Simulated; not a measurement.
# ZrO2 (P2_1/c): Zr_i (6-fold void), q = +2, part 2 of 2

Aim: the structure, spin and electronic states of Zr_i (6-fold void) in ZrO2 (P2_1/c) with charge +2. The model is a cell of 96 host atoms with 1 Zr put in.

Plane-wave PAW DFT, r2SCAN; relaxation and single points of a defect supercell at fixed charge in a uniform background.

So far: The starting structure; Relaxation, r2SCAN.

**3. Single point**

Level of this step: plane-wave PAW DFT, r2SCAN; single point of a charged defect supercell on the structure relaxed with r2SCAN; PAW set soft_1.

The relaxed structure is kept and the sampling changed to a 2×2×2 shifted mesh. This run also reports how far each state near the gap is spread.

The sampling is now a 2×2×2 shifted mesh.

qp2.point/input.yaml reads:

```yaml
crystal:
  checkpoint: "../qp2.relax.run"
  host: checkpoint
total_charge: 2
basis:
  ecutwfc: 500
  xc_grid: 2
hamiltonian:
  xc: r2scan
  pseudopotentials: { kind: paw, paw: { folder: soft_1 } }
kpoints:
  mp_grid: { grid: [2, 2, 2], shift: [0.5, 0.5, 0.5] }
scf:
  occupations: { method: fermi_dirac, width: 0.01 }
  max_iter: 60
output:
  forces: true
  eigenvalues: true
  charged_corrections:
    epsilon: [[5.41, 0.0, 0.17], [0.0, 5.46, 0.0], [0.17, 0.0, 5.06]]
    static_epsilon: [[24.57, 0.0, 1.56], [0.0, 22.75, 0.0], [1.56, 0.0, 17.9]]
    defect_position: [0.435378, 0.017799, 0.233722]
  eigenstates: { localisation: true }
  populations: true
checkpoint:
  read: "../qp2.relax.run"
  write: "../qp2.point.run"
  compress: false
  write_wavefunctions: false
  write_every: 100000
```

On the command line:

```console
$ dft run input.yaml --threads 6 --pin off --max-ram 37683MiB --backend cuda --events-out ev --progress --plain --runs-dir out
```

Numbers of over 12 decimals in the logs are rounded to 6 here.

The log of the run:

```text
[...]
crystal.checkpoint: the structure is that of <dir>, a `relax` run, at its step 14: its result, under r2scan at a charge of 2 e; 97 atoms read, 0 with a starting moment; crystal.structure_sha256 for this input is
[...]
GPU FFT provider: cuFFT
GPU libraries: cuBLAS 13.8.2, cuFFT 12.4.0, cuSOLVER 12.3.4
Crystal: 97 atoms, lattice volume = 1132.759 Å³
Basis set: ecut = 500 eV, 28759 PW (Γ), exchange–correlation on 160×160×160 points (8 copies of the dense FFT grid, shifted against one another)
Bands: 486, of which v1, the nominal top of the filled ones, is band 389 counted from 1 (388 counted from 0)
Symmetry: 1 space group operations
[...]
k-points: 4 of 8 (time reversal used)
[...]
GPU buffer pool allocated for 512000 grid points (all kernels)
[...]
SCF iter   4: F=-175043.396523 eV  HF=-175043.396523 eV  |F-HF|=1.01e-8  |Δ(HF+E_count)|=   3.75e-8  Δρ=2.47e-6  dr2=5.79e-8  dr2_τ=5.86e-9  ethr=1.29e-11  ⟨swp⟩=5.8  Hψ=7414  notcnv=0
SCF 1 converged in 4 iterations: F = -175043.396523 eV  dr2 = 5.79e-8
[...]
SCF converged after 4 iterations
Free energy (F): -175043.396523 eV
[...]
Internal energy: -175043.396523 eV  (E = F + TS)
E sigma→0 (E₀):  -175043.396523 eV
Fermi energy:    13.743443 eV
[...]
--- Forces (eV/Å), atoms counted from 1 ---
  atom   1  Zr     0.00007638     0.00397192     0.00334937
  atom   2  Zr     0.00226410    -0.00465476     0.00743444
  [... 4 atoms left out ...]
  atom   7  O      0.00362570     0.00275549     0.00270855
  [... 1 atom left out ...]
  atom   9  O     -0.00071386     0.00303422    -0.00646153
  [... 15 atoms left out ...]
  atom  25  Zr     0.00388753    -0.00469873    -0.00639940
  [... 6 atoms left out ...]
  atom  32  O     -0.00403220     0.00061663    -0.00162162
  [... 2 atoms left out ...]
  atom  35  O     -0.00209659    -0.00357619     0.00194352
  atom  36  O     -0.00065129    -0.00192688    -0.00410139
  [... 15 atoms left out ...]
  atom  52  Zr    -0.00443456     0.00091456     0.00135973
  atom  53  O      0.00103197     0.00566347    -0.00184686
  atom  54  O     -0.00187109     0.00300298     0.00108900
  [... 42 atoms left out ...]
  atom  97  Zr     0.00224771    -0.00721330    -0.00348671
  max |Σ_I F_I| component: 1.96e-3 eV/Å
[...]
F Makov-Payne    = n/a  (the rows are of the electrons' constant alone; dft place-levels tells what screens the charge)
[...]
--- Band table (eV) ---
[...]
[... further k-points left out ...]
--- Löwdin populations: 97 sites ---
  site symbol       q [e]
     0     Zr     10.4261
     1     Zr     10.4964
  [... 4 atoms left out ...]
     6      O      6.7572
  [... 1 atom left out ...]
     8      O      6.7215
  [... 15 atoms left out ...]
    24     Zr     10.6871
  [... 6 atoms left out ...]
    31      O      6.7372
  [... 2 atoms left out ...]
    34      O      6.6968
    35      O      6.6761
  [... 15 atoms left out ...]
    51     Zr     10.5662
    52      O      6.7114
    53      O      6.6786
  [... 42 atoms left out ...]
    96     Zr     10.9637
  spilling = 0.004084 (of n_electrons = 778.000000)
```

It took 12 s on 1 × NVIDIA H100 80GB HBM3 with 6 threads of AMD EPYC 7R13 (Zen 3), shared host; peak memory 3.1 GiB.

Under r2SCAN at a 2×2×2 shifted mesh the largest force component on this structure is 0.01 eV/Å.

States next to the filling edge at the first k-point, on the run's own zero (eigenstates.tsv). The participation number counts the atoms that a state is spread over, of 97; bands count from 0.

| spin | band | energy (eV) | occupation | participation | largest share on | share |
| --- | --- | --- | --- | --- | --- | --- |
| both | 383 | 9.925 | 2.00 | 43.8 | O35 | 0.06 |
| both | 384 | 9.988 | 2.00 | 56.0 | O35 | 0.04 |
| both | 385 | 10.020 | 2.00 | 40.1 | O77 | 0.06 |
| both | 386 | 10.180 | 2.00 | 32.9 | O42 | 0.05 |
| both | 387 | 10.209 | 2.00 | 32.7 | O89 | 0.06 |
| both | 388 | 13.293 | 2.00 | 7.2 | Zr97 | 0.30 |
| both | 389 | 14.200 | 0.00 | 10.2 | Zr97 | 0.23 |
| both | 390 | 14.694 | 0.00 | 58.3 | Zr27 | 0.04 |
| both | 391 | 14.784 | 0.00 | 51.5 | Zr52 | 0.06 |
| both | 392 | 14.805 | 0.00 | 38.6 | Zr2 | 0.09 |
| both | 393 | 14.943 | 0.00 | 54.5 | Zr52 | 0.05 |

Under r2SCAN at the first k-point of a 2×2×2 shifted mesh, the highest filled state is spread over 7 of 97 atoms, and the lowest empty one, 0.91 eV above it, is spread over 10 of 97 atoms.

Löwdin populations of the atoms near the centre, and their excess over far atoms of the same element, which can also hold differences between inequivalent host sites (the log counts sites from 0):

| atom | distance from the centre (Å) | electrons | excess |
| --- | --- | --- | --- |
| Zr97 | 0.14 | 10.964 | 0.536 |
| O53 | 2.07 | 6.711 | 0.001 |
| O9 | 2.09 | 6.722 | 0.011 |
| O35 | 2.11 | 6.697 | -0.014 |
| O54 | 2.16 | 6.679 | -0.032 |
| O36 | 2.25 | 6.676 | -0.034 |
| Zr25 | 2.44 | 10.687 | 0.259 |
| O32 | 2.44 | 6.737 | 0.027 |

From the caveats of place-levels on the r2SCAN run of this state at a 2×2×2 shifted mesh, each cut to its opening words:

- charge +2: it parts from the run at its places by a charge that spreads by about 2.8 Å along one vector (1.8 Å or more is wide), by its potential at epsilon [[5.41, 0, [...]
- charge +2: its displacements don't fall off away from the defect: farther atoms stand 0.029 Å off the host's places

**4. What came out**

| Quantity | Value |
| --- | --- |
| charge | +2 |
| total moment | none, the run has no spin polarisation |
| energy gained in the first finished relaxation of this state as set up | 9.53 eV, from the start as set up |
| largest displacement from the places given at the start | 0.46 Å |
| neighbours of Zr97 | O 2.12, O 2.12, O 2.13, O 2.17, O 2.18, O 2.40 Å |
| highest filled state at the first k-point | spread over 7 of 97 atoms |
| lowest empty state at the first k-point | 0.91 eV above it, spread over 10 of 97 atoms |

In words: At charge +2 the cell relaxes by 9.53 eV from its start (a figure that depends in part on that start) in its first finished relaxation; after the last one (r2SCAN) atoms stand up to 0.46 Å from the places given at the start; at the first k-point the highest filled state is spread over 7 of 97 atoms and the lowest empty one lies 0.91 eV above it. place-levels (r2SCAN) holds charge +2 at 0 μB (lowest) and 2 μB (0.12 eV over the lowest), and puts (+3/+2) at 2.95 eV and (+2/+1) at 3.28 eV above the valence top, with a gap of 4.16 eV. The energy fell by 9.534 eV from the randomly displaced start; against the sites as typed, O7 ends farthest off, by 0.46 Å, once the mean shift is taken out. Against a neutral run at the same places, place-levels reads the difference in charge as wide (2.75 Å where it is widest against the cell, wide from 1.76 Å); the carrier so read can be that of either run. Keep in mind: r2SCAN makes the gap too small and tends to spread out bound carriers.

[Logs are printed without paths, hosts, clocks, repeated set-up lines and the standing remarks that a program may print on its own settings, such as how far it seeks lower states.]

[Hosts, paths, dates, database ids (printed as entryN), source tags and the programs' standing remarks are cut or masked in the printed files.]

[A defect's name tells the site on which it was built; relaxed atoms can leave that site.]

[For some hosts the program warned that the k-mesh of the response run may be too coarse for force constants and the static dielectric constant; such warnings are not shown here.]
